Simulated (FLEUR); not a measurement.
**NiS: parallel and opposed starts**

Aim: find out whether NiS carries moments, and which collinear order costs least.

Method: PBE with U = 6 eV on Ni d; all-electron FLAPW, Dirac cores, scalar-relativistic bands, in FLEUR MaX-R8.1.

The database entry behind the starting cell differs from later determinations by our own check (about 0.4 % short), so it need not match the best structure at ambient conditions.

**1. The structure**

The structure is hexagonal, space group P6_3/mmc (No. 194). The conventional cell has a = 3.425 Å, b = 3.425 Å, c = 5.340 Å, α = 90.00°, β = 90.00°, γ = 120.00°. Nearest to Ni lie 6 S at 2.39 Å and 2 Ni at 2.67 Å. S has 6 Ni at 2.39 Å nearest. Farther neighbours and most contacts between anions are not listed.

**2. Order 1, typed as ferro ++**

The parallel start is the test of whether parallel moments hold. The U counters the self-interaction that shrinks the moments of a localised shell.

inpgen writes inp.xml from crystal.txt; cutoffs, mixing, functional, smearing and local orbitals are then set in the file. The k list default-1 (kpts.xml, not shown) is a Γ-centred 10×10×6 mesh; where the ranks do not divide the number of points, some are split in two of half the weight.

The input, inp.xml:

```
<?xml version="1.0" encoding="UTF-8" standalone="no"?>
<fleurInput fleurInputVersion="0.39">
   <comment>
      NiS
   </comment>
   <calculationSetup>
      <cutoffs Kmax="4.31" Gmax="12.9" GmaxXC="12.9" numbands="0"/>
      <scfLoop itmax="120" minDistance="0.0001" maxIterBroyd="15" imix="Anderson" alpha="0.05" precondParam="0.0" spinf="2.0" sdNocoIR="T"/>
      <coreElectrons ctail="T" frcor="F" kcrel="0" coretail_lmax="0"/>
      <xcFunctional name="pbe" relativisticCorrections="F"/>
      <magnetism jspins="2"/>
      <soc l_soc="F" theta="0.0" phi="0.0" spav="F"/>
      <expertModes spex="0" secvar="F"/>
      <geometryOptimization l_f="F" forcealpha="1.0" forcemix="BFGS" epsdisp="0.00001" epsforce="0.00001"/>
      <ldaU l_linMix="F" mixParam="0.05" spinf="1.0"/>
   </calculationSetup>
   <cell>
      <bzIntegration valenceElectrons="48.0" mode="hist" fermiSmearingEnergy="0.00183747">
         <kPointListSelection listName="default-1"/>
         <xi:include xmlns:xi="http://www.w3.org/2001/XInclude" href="kpts.xml"> </xi:include>
      </bzIntegration>
      <xi:include xmlns:xi="http://www.w3.org/2001/XInclude" href="sym.xml"> </xi:include>
      <bulkLattice scale="1.0">
         <bravaisMatrix>
            <row-1>    6.4723119767927937    -0.0000000000188973     0.0000000000000000</row-1>
            <row-2>   -3.2361559883963968     5.6051865931226841     0.0000000000000000</row-2>
            <row-3>    0.0000000000000000     0.0000000000000000    10.0911375053639993</row-3>
         </bravaisMatrix>
      </bulkLattice>
   </cell>
   <atomSpecies>
      <species name="Nickel (Ni2.000" element="Ni" atomicNumber="28">
         <mtSphere radius="2.46" gridPoints="813" logIncrement="0.015"/>
         <atomicCutoffs lmax="10" lnonsphr="8"/>
         <electronConfig flipSpins="F">
            <coreConfig>(1s1/2) (2s1/2) (2p1/2) (2p3/2)</coreConfig>
            <valenceConfig>(3s1/2) (3p1/2) (3p3/2) (4s1/2) (3d3/2) (3d5/2)</valenceConfig>
            <stateOccupation state="(3d3/2)" spinUp="2.0" spinDown="1.2"/>
            <stateOccupation state="(3d5/2)" spinUp="3.0" spinDown="1.8"/>
         </electronConfig>
         <energyParameters s="4" p="4" d="3" f="4"/>
         <ldaU l="2" U="6.0" J="0.0" l_amf="F"/>
         <lo type="SCLO" l="0" n="3" eDeriv="0"/>
         <lo type="SCLO" l="1" n="3" eDeriv="0"/>
      </species>
      <species name="Sulfur (S)" element="S" atomicNumber="16">
         <mtSphere radius="1.74" gridPoints="575" logIncrement="0.02"/>
         <atomicCutoffs lmax="6" lnonsphr="4"/>
         <electronConfig flipSpins="F">
            <coreConfig>(1s1/2) (2s1/2) (2p1/2) (2p3/2)</coreConfig>
            <valenceConfig>(3s1/2) (3p1/2) (3p3/2)</valenceConfig>
            <stateOccupation state="(3p1/2)" spinUp="0.666667" spinDown="0.666667"/>
            <stateOccupation state="(3p3/2)" spinUp="1.333333" spinDown="1.333333"/>
         </electronConfig>
         <energyParameters s="3" p="3" d="3" f="4"/>
      </species>
   </atomSpecies>
   <atomGroups>
      <atomGroup species="Nickel (Ni2.000">
         <relPos label="                   1">.0000000000 .0000000000 .0000000000</relPos>
         <relPos label="                   2">.0000000000 .0000000000 1.000/2.000</relPos>
         <force calculate="T" relaxXYZ="TTT"/>
      </atomGroup>
      <atomGroup species="Sulfur (S)">
         <relPos label="                   3">1.000/3.000 -1.000/3.000 1.000/4.000</relPos>
         <relPos label="                   4">-1.000/3.000 1.000/3.000 -1.000/4.000</relPos>
         <force calculate="T" relaxXYZ="TTT"/>
      </atomGroup>
   </atomGroups>
   <output dos="F" band="F" slice="F">
      <bandDOS minEnergy="-.5*Htr" maxEnergy="0.5*Htr" sigma="0.015" storeEVData="T"/>
      <plotting iplot="0" polar="F">
         <plot TwoD="T" vec1="  1.0  0.0  0.0" vec2="  0.0  1.0  0.0" vec3="  0.0  0.0  1.0" zero="  0.0  0.0  0.0" file="plot"/>
      </plotting>
      <moessbauerParams electricFieldGradient="F" isomerShift="F" coreHyperfine="F" valenceHyperfine="F"/>
   </output>
</fleurInput>
```

The input, crystal.txt:

```
NiS
&input film=F cartesian=F /
3.42500000002  -0.00000000001  0.00000000000
-1.71250000001  2.96613700798  0.00000000000
0.00000000000  0.00000000000  5.34000000000
1.8897261246
1.0 1.0 1.0

4
28 0.00000000000  0.00000000000  0.00000000000 : 2.000
28 0.00000000000  0.00000000000  0.50000000000 : 2.000
16 0.33333333333  0.66666666667  0.25000000000
16 0.66666666667  0.33333333333  0.75000000000

&kpt div1=10 div2=10 div3=6 gamma=T /
```

On the command line:

```bash
OMP_NUM_THREADS=1 inpgen -f crystal.txt > inpgen.log  # inp.xml is then edited as shown
OMP_NUM_THREADS=1 mpirun -n 8 fleur_MPI > fleur.log
```

What it wrote:

```text
Welcome to FLEUR        (www.flapw.de)
      MaX-Release 8.1          (www.max-centre.eu)

 ========== k-point set info ==========
 Selected k-point list: default-1
 k-point list type: mesh
 10 x 10 x 6
 Number of k points: 56

 ------------Calculation Setup---------------------------
 Number of MPI-tasks      :            8
 Number of PE/node        :            8
 Number of OMP-threads    :            1
 k-points in parallel     :            8
 pe's per k-point         :            1
 No of k-point loops      :            7
 Eigenvalue solver        :       lapack
 Number of basis functions:          547
 Approximate size of matrices (H+S) per k-point:         0.004 GB
 --------------------------------------------------------
 no density matrix found ... skipping LDA+U
 Reset of history
 Iteration:     1   Distance:      36.62653216 me/bohr^3
 Iteration:     2   Distance:      36.73343509 me/bohr^3
 Iteration:     3   Distance:      31.92127333 me/bohr^3
 Iteration:     4   Distance:      23.98351279 me/bohr^3
 Iteration:     5   Distance:      15.19703100 me/bohr^3
 Iteration:     6   Distance:       7.82063758 me/bohr^3
 Iteration:     7   Distance:       8.37705015 me/bohr^3
 Iteration:     8   Distance:       6.51624110 me/bohr^3
 Iteration:     9   Distance:       5.41556207 me/bohr^3
 Iteration:    10   Distance:       5.74064674 me/bohr^3
[... 19 iterations left out ...]
 Iteration:    30   Distance:       0.01794619 me/bohr^3
 Iteration:    31   Distance:       0.01670786 me/bohr^3
 Iteration:    32   Distance:       0.00838911 me/bohr^3
 Iteration:    33   Distance:       0.00195579 me/bohr^3
 Iteration:    34   Distance:       0.00103979 me/bohr^3
 Iteration:    35   Distance:       0.00225118 me/bohr^3
 Iteration:    36   Distance:       0.00197798 me/bohr^3
 Iteration:    37   Distance:       0.00057725 me/bohr^3
 Iteration:    38   Distance:       0.00040917 me/bohr^3
 Iteration:    39   Distance:       0.00004009 me/bohr^3

 ********************************************************************
 Run finished successfully
 Stop message:
   all done
 ********************************************************************

--- out.xml (last complete iteration) ---
<iteration numberForCurrentRun="   39" overallNumber="   39">
         [... left out ...]
         <bandgap value="0.1356662349" units="eV"/>
         <sumValenceSingleParticleEnergies value="-34.8616195860" units="Htr"/>
         <FermiEnergy value="0.3358730074" units="Htr"/>
         <valenceDensity>
            <mtCharges spin="1">
               <mtCharge atomType="1" total="9.4990074" s="1.2305193" p="3.2886258" d="4.9377499" f="0.0331251"/>
               <mtCharge atomType="2" total="1.6290951" s="0.5584706" p="1.0512438" d="0.0179060" f="0.0012465"/>
            </mtCharges>
            <mtCharges spin="2">
               <mtCharge atomType="1" total="7.8851186" s="1.2137542" p="3.2618897" d="3.3748655" f="0.0273629"/>
               <mtCharge atomType="2" total="1.4125634" s="0.5284668" p="0.8700395" d="0.0129551" f="0.0009045"/>
            </mtCharges>
            <spinDependentCharge spin="1" total="25.9950431" interstitial="3.7388381" mtSpheres="22.2562050"/>
            <spinDependentCharge spin="2" total="22.0049569" interstitial="3.4095929" mtSpheres="18.5953640"/>
            <totalCharge value="48.0000000000"/>
         </valenceDensity>
         [... left out ...]
         <allElectronCharges>
            <spinDependentCharge spin="1" total="45.9950431" interstitial="3.7403069" mtSpheres="42.2547362"/>
            <spinDependentCharge spin="2" total="42.0049569" interstitial="3.4110473" mtSpheres="38.5939096"/>
            <totalCharge value="87.9999999885"/>
         </allElectronCharges>
         <magneticMomentsInMTSpheres units="muBohr">
            <globalMagMoment atomType="1" vec="0.00000   0.00000   1.61389"/>
            <localMagMoment atomType="1" vec="0.00000   0.00000   1.61389"/>
            <globalMagMoment atomType="2" vec="0.00000   0.00000   0.21652"/>
            <localMagMoment atomType="2" vec="0.00000   0.00000   0.21652"/>
         </magneticMomentsInMTSpheres>
         <moessbauerParams unitsHFF="kG" unitsIS="e/bohr^3" unitsEFG="Htr/bohr^2">
         </moessbauerParams>
         <totalEnergy value="    -3839.8977376615" units="Htr">
            <sumOfEigenvalues value="    -2189.1626066307">
               <coreElectrons value="-2154.3009870447"/>
               <valenceElectrons value="-34.8616195860"/>
            </sumOfEigenvalues>
            <densityCoulombPotentialIntegral value="-5848.4720757812"/>
            <densityEffectivePotentialIntegral value="-6080.2706831525"/>
            <chargeDenXCDenIntegral value="-178.6889911791"/>
            <FockExchangeEnergyValence value="0.0000000000"/>
            <FockExchangeEnergyCore value="0.0000000000"/>
            <atomTypeDependentContributions atomType="1">
               <electronNucleiInteractionDifferentMTs value="3653.0785363626"/>
               <MadelungTerm value="-16.0231436737"/>
            </atomTypeDependentContributions>
            <atomTypeDependentContributions atomType="2">
               <electronNucleiInteractionDifferentMTs value="932.9781333381"/>
               <MadelungTerm value="-27.7131921111"/>
            </atomTypeDependentContributions>
            <dftUCorrection value="-1.7122203719"/>
            <tkbTimesEntropy value="0.0000610247"/>
            <freeEnergy value="-3839.8977986862"/>
            <extrapolationTo0K value="-3839.8977681738"/>
         </totalEnergy>
         <ldaUDensityMatrix>
            <densityMatrixFor spin="1" atomType="1" uIndex="1" l="2" U="6.00000000" J="0.00000000">
               (+0.98432,+0.00000) (+0.00000,+0.00000) (+0.00000,+0.00000) (+0.00000,+0.01999) (+0.00000,+0.00000)
               (+0.00000,+0.00000) (+0.99847,+0.00000) (+0.00000,+0.00000) (+0.00000,+0.00000) (+0.00000,-0.01999)
               (+0.00000,+0.00000) (+0.00000,+0.00000) (+0.97217,+0.00000) (+0.00000,+0.00000) (+0.00000,+0.00000)
               (+0.00000,-0.01999) (+0.00000,+0.00000) (+0.00000,+0.00000) (+0.99847,+0.00000) (+0.00000,+0.00000)
               (+0.00000,+0.00000) (+0.00000,+0.01999) (+0.00000,+0.00000) (+0.00000,+0.00000) (+0.98432,+0.00000)
            </densityMatrixFor>
            <densityMatrixFor spin="2" atomType="1" uIndex="1" l="2" U="6.00000000" J="0.00000000">
               (+0.71880,+0.00000) (+0.00000,+0.00000) (+0.00000,+0.00000) (+0.00000,-0.33609) (+0.00000,+0.00000)
               (+0.00000,+0.00000) (+0.48723,+0.00000) (+0.00000,+0.00000) (+0.00000,+0.00000) (+0.00000,+0.33609)
               (+0.00000,+0.00000) (+0.00000,+0.00000) (+0.96281,+0.00000) (+0.00000,+0.00000) (+0.00000,+0.00000)
               (+0.00000,+0.33609) (+0.00000,+0.00000) (+0.00000,+0.00000) (+0.48723,+0.00000) (+0.00000,+0.00000)
               (+0.00000,+0.00000) (+0.00000,-0.33609) (+0.00000,+0.00000) (+0.00000,+0.00000) (+0.71880,+0.00000)
            </densityMatrixFor>
         </ldaUDensityMatrix>
         <ldaUDensityMatrixConvergence>
            <distance spin="1" distance="0.000000"/>
            <distance spin="2" distance="0.000001"/>
         </ldaUDensityMatrixConvergence>
         <densityConvergence units="me/bohr^3">
            <chargeDensity spin="1" distance="0.0000171800"/>
            <chargeDensity spin="2" distance="0.0000266177"/>
            <overallChargeDensity distance="0.0000199963"/>
            <spinDensity distance="0.0000400932"/>
         </densityConvergence>
      </iteration>
```

Run time: 79 s. Hardware: 8 MPI ranks of Arm Neoverse V1, shared host; peak memory 0.52 GiB; 11 min of CPU time.

Spin moment in the muffin-tin sphere by atom:

```tsv
atom	spin moment in the muffin-tin sphere (μB)
Ni1	1.61
Ni2	1.61
S3	0.22
S4	0.22
```

Read from the output:

```yaml
free_energy: -104488.9421 eV
program_s_band_gap_on_this_mesh_in_a_metal_only_a_level_spacing: 0.1357 eV
magnetization: 3.990 μB
final_state: ferromagnetic
```

After 39 cycles the largest moment stands at 1.61 μB.

**3. Order 2, typed as antiferro q=(0,1/2,0) +-+-**

Another pattern of signs weighs the neighbour shells otherwise.

This order needs a doubled cell of 8 atoms. The mesh is halved along the doubled vector, so that both cells sample the same points. The k list default-1 (kpts.xml, not shown) is a Γ-centred 10×5×6 mesh.

Edit inp.xml of step 2 so:

```diff
@@ -17,3 +17,3 @@
    <cell>
-      <bzIntegration valenceElectrons="48.0" mode="hist" fermiSmearingEnergy="0.00183747">
+      <bzIntegration valenceElectrons="96.0" mode="hist" fermiSmearingEnergy="0.00183747">
          <kPointListSelection listName="default-1"/>
@@ -24,4 +24,4 @@
          <bravaisMatrix>
-            <row-1>    6.4723119767927937    -0.0000000000188973     0.0000000000000000</row-1>
-            <row-2>   -3.2361559883963968     5.6051865931226841     0.0000000000000000</row-2>
+            <row-1>    6.4723119767549990     0.0000000000000000     0.0000000000000000</row-1>
+            <row-2>   -6.4723119767549990    11.2103731863209575     0.0000000000000000</row-2>
             <row-3>    0.0000000000000000     0.0000000000000000    10.0911375053639993</row-3>
@@ -39,2 +39,16 @@
             <stateOccupation state="(3d5/2)" spinUp="3.0" spinDown="1.8"/>
+         </electronConfig>
+         <energyParameters s="4" p="4" d="3" f="4"/>
+         <ldaU l="2" U="6.0" J="0.0" l_amf="F"/>
+         <lo type="SCLO" l="0" n="3" eDeriv="0"/>
+         <lo type="SCLO" l="1" n="3" eDeriv="0"/>
+      </species>
+      <species name="Nickel (Ni-2.000" element="Ni" atomicNumber="28">
+         <mtSphere radius="2.46" gridPoints="813" logIncrement="0.015"/>
+         <atomicCutoffs lmax="10" lnonsphr="8"/>
+         <electronConfig flipSpins="F">
+            <coreConfig>(1s1/2) (2s1/2) (2p1/2) (2p3/2)</coreConfig>
+            <valenceConfig>(3s1/2) (3p1/2) (3p3/2) (4s1/2) (3d3/2) (3d5/2)</valenceConfig>
+            <stateOccupation state="(3d3/2)" spinUp="1.2" spinDown="2.0"/>
+            <stateOccupation state="(3d5/2)" spinUp="1.8" spinDown="3.0"/>
          </electronConfig>
@@ -60,3 +74,8 @@
          <relPos label="                   1">.0000000000 .0000000000 .0000000000</relPos>
-         <relPos label="                   2">.0000000000 .0000000000 1.000/2.000</relPos>
+         <relPos label="                   3">.0000000000 .0000000000 1.000/2.000</relPos>
+         <force calculate="T" relaxXYZ="TTT"/>
+      </atomGroup>
+      <atomGroup species="Nickel (Ni-2.000">
+         <relPos label="                   2">.0000000000 1.000/2.000 .0000000000</relPos>
+         <relPos label="                   4">.0000000000 1.000/2.000 1.000/2.000</relPos>
          <force calculate="T" relaxXYZ="TTT"/>
@@ -64,4 +83,9 @@
       <atomGroup species="Sulfur (S)">
-         <relPos label="                   3">1.000/3.000 -1.000/3.000 1.000/4.000</relPos>
-         <relPos label="                   4">-1.000/3.000 1.000/3.000 -1.000/4.000</relPos>
+         <relPos label="                   5">1.000/3.000 1.000/3.000 1.000/4.000</relPos>
+         <relPos label="                   8">-1.000/3.000 -1.000/3.000 -1.000/4.000</relPos>
+         <force calculate="T" relaxXYZ="TTT"/>
+      </atomGroup>
+      <atomGroup species="Sulfur (S)">
+         <relPos label="                   6">1.000/3.000 -1.000/6.000 1.000/4.000</relPos>
+         <relPos label="                   7">-1.000/3.000 1.000/6.000 -1.000/4.000</relPos>
          <force calculate="T" relaxXYZ="TTT"/>
```

The input, crystal.txt:

```
NiS
&input film=F cartesian=F /
3.42500000000  0.00000000000  0.00000000000
-3.42500000000  5.93227401600  0.00000000000
0.00000000000  0.00000000000  5.34000000000
1.8897261246
1.0 1.0 1.0

8
28 0.00000000000  0.00000000000  0.00000000000 : 2.000
28 0.00000000000  0.50000000000  0.00000000000 : -2.000
28 0.00000000000  0.00000000000  0.50000000000 : 2.000
28 0.00000000000  0.50000000000  0.50000000000 : -2.000
16 0.33333333340  0.33333333340  0.25000000000
16 0.33333333335  0.83333333335  0.25000000000
16 0.66666666665  0.16666666665  0.75000000000
16 0.66666666660  0.66666666660  0.75000000000

&kpt div1=10 div2=5 div3=6 gamma=T /
```

What it wrote:

```text
[banner, memory and clock lines left out]
Welcome to FLEUR        (www.flapw.de)
      MaX-Release 8.1          (www.max-centre.eu)

 ========== k-point set info ==========
 Selected k-point list: default-1
 k-point list type: mesh
 10 x 5 x 6
 Number of k points: 104

 [... set-up left out ...]
 no density matrix found ... skipping LDA+U
 Reset of history
 Iteration:     1   Distance:      34.70129890 me/bohr^3
 Iteration:     2   Distance:      34.16889050 me/bohr^3
 Iteration:     3   Distance:      29.74145634 me/bohr^3
 Iteration:     4   Distance:      23.43446186 me/bohr^3
 Iteration:     5   Distance:      13.69479455 me/bohr^3
 Iteration:     6   Distance:       7.95602293 me/bohr^3
 Iteration:     7   Distance:       7.70855758 me/bohr^3
 Iteration:     8   Distance:       2.70673931 me/bohr^3
[... lines left out ...]
 Iteration:    24   Distance:       0.02773299 me/bohr^3
 Iteration:    25   Distance:       0.02905544 me/bohr^3
 Iteration:    26   Distance:       0.02863240 me/bohr^3
 Iteration:    27   Distance:       0.02916670 me/bohr^3
 Iteration:    28   Distance:       0.02820301 me/bohr^3
 Iteration:    29   Distance:       0.01878997 me/bohr^3

--- out.xml (last complete iteration) ---
<iteration numberForCurrentRun="   28" overallNumber="   28">
         [... left out ...]
         <bandgap value="0.0623102502" units="eV"/>
         <sumValenceSingleParticleEnergies value="-69.1164533867" units="Htr"/>
         <FermiEnergy value="0.3369913637" units="Htr"/>
         [... left out ...]
         <magneticMomentsInMTSpheres units="muBohr">
            <globalMagMoment atomType="1" vec="0.00000   0.00000   1.45852"/>
            <globalMagMoment atomType="2" vec="0.00000   0.00000  -1.45852"/>
            <globalMagMoment atomType="3" vec="0.00000   0.00000  -0.05486"/>
            <globalMagMoment atomType="4" vec="0.00000   0.00000   0.05486"/>
         </magneticMomentsInMTSpheres>
         [... left out ...]
         <totalEnergy value="    -7679.8125018492" units="Htr">
            <sumOfEigenvalues value="    -4377.5658293766">
               <coreElectrons value="-4308.4493759899"/>
               <valenceElectrons value="-69.1164533867"/>
            </sumOfEigenvalues>
         [... left out ...]
            <freeEnergy value="-7679.8125848053"/>
            <extrapolationTo0K value="-7679.8125433272"/>
         </totalEnergy>
         [... left out ...]
         <ldaUDensityMatrixConvergence>
            <distance spin="1" distance="0.002746"/>
            <distance spin="2" distance="0.002757"/>
         </ldaUDensityMatrixConvergence>
         <densityConvergence units="me/bohr^3">
            <chargeDensity spin="1" distance="0.0169320404"/>
            <chargeDensity spin="2" distance="0.0170424683"/>
            <overallChargeDensity distance="0.0189438550"/>
            <spinDensity distance="0.0282030103"/>
         </densityConvergence>
      </iteration>
```

Wall time 11 min (8 MPI ranks); peak memory 1.3 GiB.

The run was cut off at its time limit.

After 29 cycles the density distance stands at 0.019 me/bohr³, above the threshold of 0.0001.

[end of part 1 of 3]

[Logs and program files are shortened in this print: banners, set-up blocks, solver, clock and traceback lines can be left out without a mark of their own.]

[Logs are printed without paths, hosts, clocks, repeated set-up lines and the standing remarks that a program may print on its own settings, such as how far it seeks lower states.]

[Hosts, paths, dates, database ids (printed as entryN), source tags and the programs' standing remarks are cut or masked in the printed files.]

[Where a cell is said to come from a database of computed structures, the database is the Materials Project.]
